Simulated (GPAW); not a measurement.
Records of electronic-structure calculations.

```xyz
2
Lattice="0.000 3.300 3.300 3.300 0.000 3.300 3.300 3.300 0.000" Properties=species:S:1:pos:R:3 pbc="T T T" subject="How the form of the self-energy moves the gap of KBr (Fm-3m)" method="DFT, PBE, plane waves, PAW (and 1 further level or step)" program="GPAW 26.7.0" settings_of_one_run="cutoff 450 eV, GPAW PAW setups 1.2.1 data release, 4×4×4 k-mesh, nbands 387" cost="3 runs, 9.7 min in all on 4 MPI ranks of AMD EPYC 9R45, shared host (the runs of this entry)" notes="The cell and positions come from the Crystallography Open Database and are kept as given unless a step says otherwise. Limits: no spin-orbit coupling. Bands and cutoff are finite, so the gap is not at the basis limit. The miss can reach some tenths of an eV and take either sign; the mesh is an error of its own." g0w0_godby_needs_plasmon_pole="7.022 eV" g0w0_with_ralda_vertex="6.947 eV" known_limits="not at the basis limit; no spin-orbit coupling"
K     0.000    0.000    0.000
Br    3.300    3.300    3.300
```

[Paths, hosts, dates, memory and timing lines, banners, echoed tables and standing remarks are left out of the program output.]

[Logs are printed without paths, hosts, clocks, repeated set-up lines and the standing remarks that a program may print on its own settings, such as how far it seeks lower states.]

[Runs of the session that timed out or met a known fault of the program may be left out.]

[Hosts, paths, dates, database ids (printed as entryN), source tags and the programs' standing remarks are cut or masked in the printed files.]
